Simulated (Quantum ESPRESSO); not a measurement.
# How the plane-wave cutoff moves the magnetism of CrSe2, part 2 of 2

Aim: see how far moments and order energies of CrSe2 move with the plane-wave cutoff, and what each rung costs.

Quantum ESPRESSO 7.5; PBEsol with U = 3.5 eV on Cr d (ortho-atomic projectors); plane waves with GBRV 1.5 PBEsol potentials, no spin-orbit coupling (settings of the first rung).

So far, largest spin moment in the atom's sphere (μB): step 2 (rung 1, start ferro +) 3.06; step 3 (rung 1, start antiferro q=(0,1/2,1/2) +-) 2.99; step 4 (rung 2, start ferro +) 3.01; step 5 (rung 2, start antiferro q=(0,1/2,1/2) +-) 2.95.

**6. Rung 3, start ferro +**

The input, pw.in:

```
&CONTROL
  calculation = 'scf'
  prefix = 'pwscf'
  outdir = './tmp'
  pseudo_dir = './pseudo'
  disk_io = 'nowf'
/
&SYSTEM
  ibrav = 0
  celldm(1) = 8
  nat = 3
  ntyp = 2
  ecutwfc = 32
  ecutrho = 224
  nbnd = 22
  occupations = 'smearing'
  smearing = 'fd'
  degauss = 0.00367493
  nspin = 2
  starting_magnetization(1) = 0.2143
  starting_magnetization(2) = 0
/
&ELECTRONS
  conv_thr = 6d-09
  electron_maxstep = 150
  mixing_beta = 0.3
/
ATOMIC_SPECIES
Cr     51.9961 cr_pbesol_v1.5.uspp.F.UPF
Se     78.9710 se_pbesol_v1.uspp.F.UPF
CELL_PARAMETERS alat
   0.8333847648077    0.0000000000000    0.0000000000000
  -0.4166923824039    0.7217323774408    0.0000000000000
   0.0000000000000    0.0000000000000    1.3636799600999
ATOMIC_POSITIONS crystal
Cr      0.0000000000    0.0000000000    0.0000000000
Se      0.6666666700    0.3333333300    0.7528510100
Se      0.3333333300    0.6666666700    0.2471489900
K_POINTS automatic
8 8 4 0 0 0
HUBBARD {ortho-atomic}
U Cr-3d 3.5000
```

Command:

```sh
$ OMP_NUM_THREADS=1 mpirun -n 2 pw.x -nk 2 -in pw.in > pw.out
```

What it wrote:

```text
     [... lines left out ...]
Program PWSCF v.7.5 starts
     [... lines left out ...]
     number of atoms/cell      =            3
     [... lines left out ...]
     number of electrons       =        26.00
     number of Kohn-Sham states=           22
     kinetic-energy cutoff     =      32.0000  Ry
     charge density cutoff     =     224.0000  Ry
     scf convergence threshold =      6.0E-09
     [... lines left out ...]
     12 Sym. Ops., with inversion, found
     [... lines left out ...]
     number of k points=    35  Fermi-Dirac smearing, width (Ry)=  0.0037
     [... lines left out ...]
     iteration # 13     ecut=    32.00 Ry     beta= 0.30
     [... lines left out ...]
     Magnetic moment per site  (integrated on atomic sphere of radius R)
     atom   1 (R=0.242)  charge= 12.1076  magn=  2.9893
     atom   2 (R=0.242)  charge=  3.6737  magn= -0.2464
     atom   3 (R=0.242)  charge=  3.6737  magn= -0.2464
     [... lines left out ...]
     Tr[ns(  1)] (up, down, total) =   3.93516  0.58100  4.51616
     [... lines left out ...]
     the Fermi energy is     7.3833 ev
!    total energy              =    -261.91924771 Ry
     estimated scf accuracy    <          1.1E-09 Ry
     smearing contrib. (-TS)   =      -0.00060163 Ry
     [... lines left out ...]
     total magnetization       =     2.60 Bohr mag/cell
     absolute magnetization    =     4.01 Bohr mag/cell
     convergence has been achieved in  13 iterations
```

Elapsed: 24 s, on 2 MPI ranks of Intel Xeon Platinum 8259CL at 2.50GHz (Skylake/Cascade Lake), shared host; peak memory 0.25 GiB.

Numbers from this step:

```
magnetization  : 2.596 μB
final state    : ferromagnetic
largest moment : 2.989 μB
```

**7. Rung 3, start antiferro q=(0,1/2,1/2) +-**

The input, pw.in:

```
&CONTROL
  calculation = 'scf'
  prefix = 'pwscf'
  outdir = './tmp'
  pseudo_dir = './pseudo'
  disk_io = 'nowf'
/
&SYSTEM
  ibrav = 0
  celldm(1) = 8
  nat = 6
  ntyp = 3
  ecutwfc = 32
  ecutrho = 224
  nbnd = 36
  occupations = 'smearing'
  smearing = 'fd'
  degauss = 0.00367493
  nspin = 2
  starting_magnetization(1) = 0.2143
  starting_magnetization(2) = -0.2143
  starting_magnetization(3) = 0
/
&ELECTRONS
  conv_thr = 1.2d-08
  electron_maxstep = 150
  mixing_beta = 0.3
/
ATOMIC_SPECIES
Cr1    51.9961 cr_pbesol_v1.5.uspp.F.UPF
Cr2    51.9961 cr_pbesol_v1.5.uspp.F.UPF
Se     78.9710 se_pbesol_v1.uspp.F.UPF
CELL_PARAMETERS alat
   0.8333847648077    0.0000000000000    0.0000000000000
  -0.8333847648077    1.4434647548815    0.0000000000000
  -0.4166923824039    0.7217323774408    1.3636799600999
ATOMIC_POSITIONS crystal
Cr1     0.0000000000    0.0000000000    0.0000000000
Cr2     0.0000000000    0.5000000000    0.0000000000
Se      0.6666666700    0.7902411600    0.7528510100
Se      0.6666666700    0.2902411600    0.7528510100
Se      0.3333333300    0.2097588400    0.2471489900
Se      0.3333333300    0.7097588400    0.2471489900
K_POINTS automatic
8 4 4 0 0 0
HUBBARD {ortho-atomic}
U Cr1-3d 3.5000
U Cr2-3d 3.5000
```

What it wrote:

```text
     [... lines left out ...]
Program PWSCF v.7.5 starts
     [... lines left out ...]
     number of atoms/cell      =            6
     [... lines left out ...]
     number of electrons       =        52.00
     number of Kohn-Sham states=           36
     kinetic-energy cutoff     =      32.0000  Ry
     charge density cutoff     =     224.0000  Ry
     scf convergence threshold =      1.2E-08
     [... lines left out ...]
      4 Sym. Ops., with inversion, found
     [... lines left out ...]
     number of k points=    56  Fermi-Dirac smearing, width (Ry)=  0.0037
     [... lines left out ...]
     iteration # 14     ecut=    32.00 Ry     beta= 0.30
     [... lines left out ...]
     Magnetic moment per site  (integrated on atomic sphere of radius R)
     atom   1 (R=0.242)  charge= 12.1057  magn=  2.9322
     atom   2 (R=0.242)  charge= 12.1057  magn= -2.9322
     atom   3 (R=0.242)  charge=  3.6733  magn=  0.0396
     atom   4 (R=0.242)  charge=  3.6733  magn= -0.0396
     atom   5 (R=0.242)  charge=  3.6733  magn=  0.0396
     atom   6 (R=0.242)  charge=  3.6733  magn= -0.0396
     [... lines left out ...]
     Tr[ns(  1)] (up, down, total) =   3.90184  0.60974  4.51158
     [... lines left out ...]
     Tr[ns(  2)] (up, down, total) =   0.60974  3.90184  4.51158
     [... lines left out ...]
     the Fermi energy is     7.3989 ev
!    total energy              =    -523.82510359 Ry
     estimated scf accuracy    <          4.7E-09 Ry
     smearing contrib. (-TS)   =      -0.00190038 Ry
     [... lines left out ...]
     total magnetization       =    -0.00 Bohr mag/cell
     absolute magnetization    =     7.15 Bohr mag/cell
     convergence has been achieved in  14 iterations
```

It took 2.9 min on 2 MPI ranks; peak memory 0.53 GiB; 5.7 min of CPU time.

Numbers from this step:

```
magnetization  : 0 μB
final state    : antiferromagnetic
largest moment : 2.932 μB
```

**8. Rung 4, start ferro +**

The input, pw.in:

```
&CONTROL
  calculation = 'scf'
  prefix = 'pwscf'
  outdir = './tmp'
  pseudo_dir = './pseudo'
  disk_io = 'nowf'
/
&SYSTEM
  ibrav = 0
  celldm(1) = 8
  nat = 3
  ntyp = 2
  ecutwfc = 40
  ecutrho = 280
  nbnd = 22
  occupations = 'smearing'
  smearing = 'fd'
  degauss = 0.00367493
  nspin = 2
  starting_magnetization(1) = 0.2143
  starting_magnetization(2) = 0
/
&ELECTRONS
  conv_thr = 6d-09
  electron_maxstep = 150
  mixing_beta = 0.3
/
ATOMIC_SPECIES
Cr     51.9961 cr_pbesol_v1.5.uspp.F.UPF
Se     78.9710 se_pbesol_v1.uspp.F.UPF
CELL_PARAMETERS alat
   0.8333847648077    0.0000000000000    0.0000000000000
  -0.4166923824039    0.7217323774408    0.0000000000000
   0.0000000000000    0.0000000000000    1.3636799600999
ATOMIC_POSITIONS crystal
Cr      0.0000000000    0.0000000000    0.0000000000
Se      0.6666666700    0.3333333300    0.7528510100
Se      0.3333333300    0.6666666700    0.2471489900
K_POINTS automatic
8 8 4 0 0 0
HUBBARD {ortho-atomic}
U Cr-3d 3.5000
```

What it wrote:

```text
     [... lines left out ...]
Program PWSCF v.7.5 starts
     [... lines left out ...]
     number of atoms/cell      =            3
     [... lines left out ...]
     number of electrons       =        26.00
     number of Kohn-Sham states=           22
     kinetic-energy cutoff     =      40.0000  Ry
     charge density cutoff     =     280.0000  Ry
     scf convergence threshold =      6.0E-09
     [... lines left out ...]
     12 Sym. Ops., with inversion, found
     [... lines left out ...]
     number of k points=    35  Fermi-Dirac smearing, width (Ry)=  0.0037
     [... lines left out ...]
     iteration # 13     ecut=    40.00 Ry     beta= 0.30
     [... lines left out ...]
     Magnetic moment per site  (integrated on atomic sphere of radius R)
     atom   1 (R=0.242)  charge= 12.1093  magn=  2.9891
     atom   2 (R=0.242)  charge=  3.6735  magn= -0.2462
     atom   3 (R=0.242)  charge=  3.6735  magn= -0.2462
     [... lines left out ...]
     Tr[ns(  1)] (up, down, total) =   3.93300  0.58091  4.51391
     [... lines left out ...]
     the Fermi energy is     7.3836 ev
!    total energy              =    -261.92369854 Ry
     estimated scf accuracy    <          1.3E-09 Ry
     smearing contrib. (-TS)   =      -0.00060209 Ry
     [... lines left out ...]
     total magnetization       =     2.60 Bohr mag/cell
     absolute magnetization    =     4.01 Bohr mag/cell
     convergence has been achieved in  13 iterations
```

Wall time 50 s (2 MPI ranks); peak memory 0.3 GiB; 99 s of CPU time.

This step gave:

```
magnetization  : 2.595 μB
final state    : ferromagnetic
largest moment : 2.989 μB
```

**9. Rung 4, start antiferro q=(0,1/2,1/2) +-**

The input, pw.in:

```
&CONTROL
  calculation = 'scf'
  prefix = 'pwscf'
  outdir = './tmp'
  pseudo_dir = './pseudo'
  disk_io = 'nowf'
/
&SYSTEM
  ibrav = 0
  celldm(1) = 8
  nat = 6
  ntyp = 3
  ecutwfc = 40
  ecutrho = 280
  nbnd = 36
  occupations = 'smearing'
  smearing = 'fd'
  degauss = 0.00367493
  nspin = 2
  starting_magnetization(1) = 0.2143
  starting_magnetization(2) = -0.2143
  starting_magnetization(3) = 0
/
&ELECTRONS
  conv_thr = 1.2d-08
  electron_maxstep = 150
  mixing_beta = 0.3
/
ATOMIC_SPECIES
Cr1    51.9961 cr_pbesol_v1.5.uspp.F.UPF
Cr2    51.9961 cr_pbesol_v1.5.uspp.F.UPF
Se     78.9710 se_pbesol_v1.uspp.F.UPF
CELL_PARAMETERS alat
   0.8333847648077    0.0000000000000    0.0000000000000
  -0.8333847648077    1.4434647548815    0.0000000000000
  -0.4166923824039    0.7217323774408    1.3636799600999
ATOMIC_POSITIONS crystal
Cr1     0.0000000000    0.0000000000    0.0000000000
Cr2     0.0000000000    0.5000000000    0.0000000000
Se      0.6666666700    0.7902411600    0.7528510100
Se      0.6666666700    0.2902411600    0.7528510100
Se      0.3333333300    0.2097588400    0.2471489900
Se      0.3333333300    0.7097588400    0.2471489900
K_POINTS automatic
8 4 4 0 0 0
HUBBARD {ortho-atomic}
U Cr1-3d 3.5000
U Cr2-3d 3.5000
```

What it wrote:

```text
     [... lines left out ...]
Program PWSCF v.7.5 starts
     [... lines left out ...]
     number of atoms/cell      =            6
     [... lines left out ...]
     number of electrons       =        52.00
     number of Kohn-Sham states=           36
     kinetic-energy cutoff     =      40.0000  Ry
     charge density cutoff     =     280.0000  Ry
     scf convergence threshold =      1.2E-08
     [... lines left out ...]
      4 Sym. Ops., with inversion, found
     [... lines left out ...]
     number of k points=    56  Fermi-Dirac smearing, width (Ry)=  0.0037
     [... lines left out ...]
     iteration # 14     ecut=    40.00 Ry     beta= 0.30
     [... lines left out ...]
     Magnetic moment per site  (integrated on atomic sphere of radius R)
     atom   1 (R=0.242)  charge= 12.1046  magn=  2.9312
     atom   2 (R=0.242)  charge= 12.1045  magn= -2.9312
     atom   3 (R=0.242)  charge=  3.6729  magn=  0.0395
     atom   4 (R=0.242)  charge=  3.6729  magn= -0.0395
     atom   5 (R=0.242)  charge=  3.6729  magn=  0.0395
     atom   6 (R=0.242)  charge=  3.6729  magn= -0.0395
     [... lines left out ...]
     Tr[ns(  1)] (up, down, total) =   3.89964  0.60971  4.50935
     [... lines left out ...]
     Tr[ns(  2)] (up, down, total) =   0.60971  3.89963  4.50934
     [... lines left out ...]
     the Fermi energy is     7.3992 ev
!    total energy              =    -523.83402141 Ry
     estimated scf accuracy    <          5.1E-09 Ry
     smearing contrib. (-TS)   =      -0.00189846 Ry
     [... lines left out ...]
     total magnetization       =     0.00 Bohr mag/cell
     absolute magnetization    =     7.15 Bohr mag/cell
     convergence has been achieved in  14 iterations
```

The job ended after 5.3 min (2 MPI ranks; peak memory 0.69 GiB).

Read from the output:

```
magnetization  : 0 μB
final state    : antiferromagnetic
largest moment : 2.931 μB
```

**10. Rung 5, start ferro +**

The input, pw.in:

```
&CONTROL
  calculation = 'scf'
  prefix = 'pwscf'
  outdir = './tmp'
  pseudo_dir = './pseudo'
  disk_io = 'nowf'
/
&SYSTEM
  ibrav = 0
  celldm(1) = 8
  nat = 3
  ntyp = 2
  ecutwfc = 56
  ecutrho = 392
  nbnd = 22
  occupations = 'smearing'
  smearing = 'fd'
  degauss = 0.00367493
  nspin = 2
  starting_magnetization(1) = 0.2143
  starting_magnetization(2) = 0
/
&ELECTRONS
  conv_thr = 6d-09
  electron_maxstep = 150
  mixing_beta = 0.3
/
ATOMIC_SPECIES
Cr     51.9961 cr_pbesol_v1.5.uspp.F.UPF
Se     78.9710 se_pbesol_v1.uspp.F.UPF
CELL_PARAMETERS alat
   0.8333847648077    0.0000000000000    0.0000000000000
  -0.4166923824039    0.7217323774408    0.0000000000000
   0.0000000000000    0.0000000000000    1.3636799600999
ATOMIC_POSITIONS crystal
Cr      0.0000000000    0.0000000000    0.0000000000
Se      0.6666666700    0.3333333300    0.7528510100
Se      0.3333333300    0.6666666700    0.2471489900
K_POINTS automatic
8 8 4 0 0 0
HUBBARD {ortho-atomic}
U Cr-3d 3.5000
```

What it wrote:

```text
     [... lines left out ...]
Program PWSCF v.7.5 starts
     [... lines left out ...]
     number of atoms/cell      =            3
     [... lines left out ...]
     number of electrons       =        26.00
     number of Kohn-Sham states=           22
     kinetic-energy cutoff     =      56.0000  Ry
     charge density cutoff     =     392.0000  Ry
     scf convergence threshold =      6.0E-09
     [... lines left out ...]
     12 Sym. Ops., with inversion, found
     [... lines left out ...]
     number of k points=    35  Fermi-Dirac smearing, width (Ry)=  0.0037
     [... lines left out ...]
     iteration # 13     ecut=    56.00 Ry     beta= 0.30
     [... lines left out ...]
     Magnetic moment per site  (integrated on atomic sphere of radius R)
     atom   1 (R=0.242)  charge= 12.1093  magn=  2.9890
     atom   2 (R=0.242)  charge=  3.6732  magn= -0.2461
     atom   3 (R=0.242)  charge=  3.6732  magn= -0.2461
     [... lines left out ...]
     Tr[ns(  1)] (up, down, total) =   3.93296  0.58096  4.51392
     [... lines left out ...]
     the Fermi energy is     7.3830 ev
!    total energy              =    -261.92412524 Ry
     estimated scf accuracy    <          1.7E-09 Ry
     smearing contrib. (-TS)   =      -0.00060195 Ry
     [... lines left out ...]
     total magnetization       =     2.60 Bohr mag/cell
     absolute magnetization    =     4.01 Bohr mag/cell
     convergence has been achieved in  13 iterations
```

Wall time 61 s (2 MPI ranks); peak memory 0.43 GiB; 2 min of CPU time.

Read from the output:

```
magnetization  : 2.595 μB
final state    : ferromagnetic
largest moment : 2.989 μB
```

**11. Rung 5, start antiferro q=(0,1/2,1/2) +-**

The input, pw.in:

```
&CONTROL
  calculation = 'scf'
  prefix = 'pwscf'
  outdir = './tmp'
  pseudo_dir = './pseudo'
  disk_io = 'nowf'
/
&SYSTEM
  ibrav = 0
  celldm(1) = 8
  nat = 6
  ntyp = 3
  ecutwfc = 56
  ecutrho = 392
  nbnd = 36
  occupations = 'smearing'
  smearing = 'fd'
  degauss = 0.00367493
  nspin = 2
  starting_magnetization(1) = 0.2143
  starting_magnetization(2) = -0.2143
  starting_magnetization(3) = 0
/
&ELECTRONS
  conv_thr = 1.2d-08
  electron_maxstep = 150
  mixing_beta = 0.3
/
ATOMIC_SPECIES
Cr1    51.9961 cr_pbesol_v1.5.uspp.F.UPF
Cr2    51.9961 cr_pbesol_v1.5.uspp.F.UPF
Se     78.9710 se_pbesol_v1.uspp.F.UPF
CELL_PARAMETERS alat
   0.8333847648077    0.0000000000000    0.0000000000000
  -0.8333847648077    1.4434647548815    0.0000000000000
  -0.4166923824039    0.7217323774408    1.3636799600999
ATOMIC_POSITIONS crystal
Cr1     0.0000000000    0.0000000000    0.0000000000
Cr2     0.0000000000    0.5000000000    0.0000000000
Se      0.6666666700    0.7902411600    0.7528510100
Se      0.6666666700    0.2902411600    0.7528510100
Se      0.3333333300    0.2097588400    0.2471489900
Se      0.3333333300    0.7097588400    0.2471489900
K_POINTS automatic
8 4 4 0 0 0
HUBBARD {ortho-atomic}
U Cr1-3d 3.5000
U Cr2-3d 3.5000
```

What it wrote:

```text
     [... lines left out ...]
Program PWSCF v.7.5 starts
     [... lines left out ...]
     number of atoms/cell      =            6
     [... lines left out ...]
     number of electrons       =        52.00
     number of Kohn-Sham states=           36
     kinetic-energy cutoff     =      56.0000  Ry
     charge density cutoff     =     392.0000  Ry
     scf convergence threshold =      1.2E-08
     [... lines left out ...]
      4 Sym. Ops., with inversion, found
     [... lines left out ...]
     number of k points=    56  Fermi-Dirac smearing, width (Ry)=  0.0037
     [... lines left out ...]
     iteration # 14     ecut=    56.00 Ry     beta= 0.30
     [... lines left out ...]
     Magnetic moment per site  (integrated on atomic sphere of radius R)
     atom   1 (R=0.242)  charge= 12.1055  magn=  2.9314
     atom   2 (R=0.242)  charge= 12.1055  magn= -2.9314
     atom   3 (R=0.242)  charge=  3.6734  magn=  0.0394
     atom   4 (R=0.242)  charge=  3.6734  magn= -0.0394
     atom   5 (R=0.242)  charge=  3.6734  magn=  0.0394
     atom   6 (R=0.242)  charge=  3.6734  magn= -0.0394
     [... lines left out ...]
     Tr[ns(  1)] (up, down, total) =   3.89958  0.60978  4.50936
     [... lines left out ...]
     Tr[ns(  2)] (up, down, total) =   0.60978  3.89958  4.50936
     [... lines left out ...]
     the Fermi energy is     7.3986 ev
!    total energy              =    -523.83488422 Ry
     estimated scf accuracy    <          4.9E-09 Ry
     smearing contrib. (-TS)   =      -0.00189892 Ry
     [... lines left out ...]
     total magnetization       =    -0.00 Bohr mag/cell
     absolute magnetization    =     7.15 Bohr mag/cell
     convergence has been achieved in  14 iterations
```

It took 7.2 min on 2 MPI ranks; peak memory 1.1 GiB.

Numbers from this step:

```yaml
magnetization: 0 μB
final_state: antiferromagnetic
largest_moment: 2.931 μB
```

**12. What a mistake does**

As a test, an input with a fault in it is run.

The input, pw.in:

```
&CONTROL
  calculation = 'scf'
  prefix = 'pwscf'
  outdir = './tmp'
  pseudo_dir = './pseudo'
  disk_io = 'nowf'
/
&SYSTEM
  ibrav = 0
  nat = 3
  ntyp = 2
  ecutwfc = 40
  ecutrho = 280
  nbnd = 22
  occupations = 'smearing'
  smearing = 'fd'
  degauss = 0.00367493
  nspin = 2
  starting_magnetization(1) = 0.2143
  starting_magnetization(2) = 0
/
&ELECTRONS
  conv_thr = 6d-09
  electron_maxstep = 100
  mixing_beta = 0.3
/
ATOMIC_SPECIES
Cr     51.9961 cr_pbesol_v1.5.uspp.F.UPF
Se     78.9710 se_pbesol_v1.uspp.F.UPF
CELL_PARAMETERS angstrom
   3.5280658036    0.0000000000    0.0000000000
  -1.7640329018    3.0553946121    0.0000000000
   0.0000000000    0.0000000000    5.7730268628
ATOMIC_POSITIONS angstrom
Cr      0.0000000000    0.0000000000    0.0000000000
Se      0.6666666700    0.3333333300    0.7528510100
Se      0.3333333300    0.6666666700    0.2471489900
K_POINTS automatic
8 8 4 0 0 0
HUBBARD {ortho-atomic}
U Cr-3d 3.5000
```

What it wrote:

```text
     [... lines left out ...]
Program PWSCF v.7.5 starts
     [... lines left out ...]
     number of atoms/cell      =            3
     [... lines left out ...]
     number of electrons       =        26.00
     number of Kohn-Sham states=           22
     kinetic-energy cutoff     =      40.0000  Ry
     charge density cutoff     =     280.0000  Ry
     scf convergence threshold =      6.0E-09
     [... lines left out ...]
     No symmetry found
     [... lines left out ...]
     number of k points=   132  Fermi-Dirac smearing, width (Ry)=  0.0037
     [... lines left out ...]
     iteration #  1     ecut=    40.00 Ry     beta= 0.30
     [... lines left out ...]
     Error in routine cdiaghg (76):
     S matrix not positive definite
 %%%%%%%%%%%%%%%%%%%%%%%%%%%%%%%%%%%%%%%%%%%%%%%%%%%%%%%%%%%%%%%%%%%%%%%%%%%%%%
     stopping ...
```

Elapsed: 6.5 s, on 2 MPI ranks; peak memory 0.32 GiB.

The run ended with an error.

The program's message: “cdiaghg (76): S matrix not positive definite”

The fault put into the input: positions in crystal units declared as angstrom.

**13. Side by side**

Ladder, by row:

| rung | cutoff (eV) | state from the first start | state from the second start | second less first (meV a seeded atom) | moment, first (μB) | moment, second (μB) | CPU time (s) |
| --- | --- | --- | --- | --- | --- | --- | --- |
| 1 | 245 | ferromagnetic | antiferromagnetic | -1.951 | 3.059 | 2.992 | 182.3 |
| 2 | 327 | ferromagnetic | antiferromagnetic | 94.37 | 3.008 | 2.952 | 278.2 |
| 3 | 435 | ferromagnetic | antiferromagnetic | 91.1 | 2.989 | 2.932 | 388.9 |
| 4 | 544 | ferromagnetic | antiferromagnetic | 90.99 | 2.989 | 2.931 | 735.5 |
| 5 | 762 | ferromagnetic | antiferromagnetic | 90.93 | 2.989 | 2.931 | 986.5 |

**14. Outcome**

```
range of the largest moment, first start             : 2.99 to 3.06 μB; second start 2.93 to 2.99 μB
range of CPU time                                    : 3 min to 16 min
range of the energy difference                       : -1.95 to 94.4 meV a seeded atom
first rung that agrees with the last (margins below) : 2
```

**Reading.** From rung 2 on the states are those of the last rung, the moments stay within 0.05 μB of it and the difference within 4.5 meV; rung 2 took 28 % of its CPU time. The sign of the difference changes along the ladder, so the order that comes out lowest hangs on the rung.

[Logs and program files are shortened in this print: banners, set-up blocks, solver, clock and traceback lines can be left out without a mark of their own.]

[Logs are printed without paths, hosts, clocks, repeated set-up lines and the standing remarks that a program may print on its own settings, such as how far it seeks lower states.]

[Hosts, paths, dates, database ids (printed as entryN), source tags and the programs' standing remarks are cut or masked in the printed files.]

[Where a cell is said to come from a database of computed structures, the database is the Materials Project.]
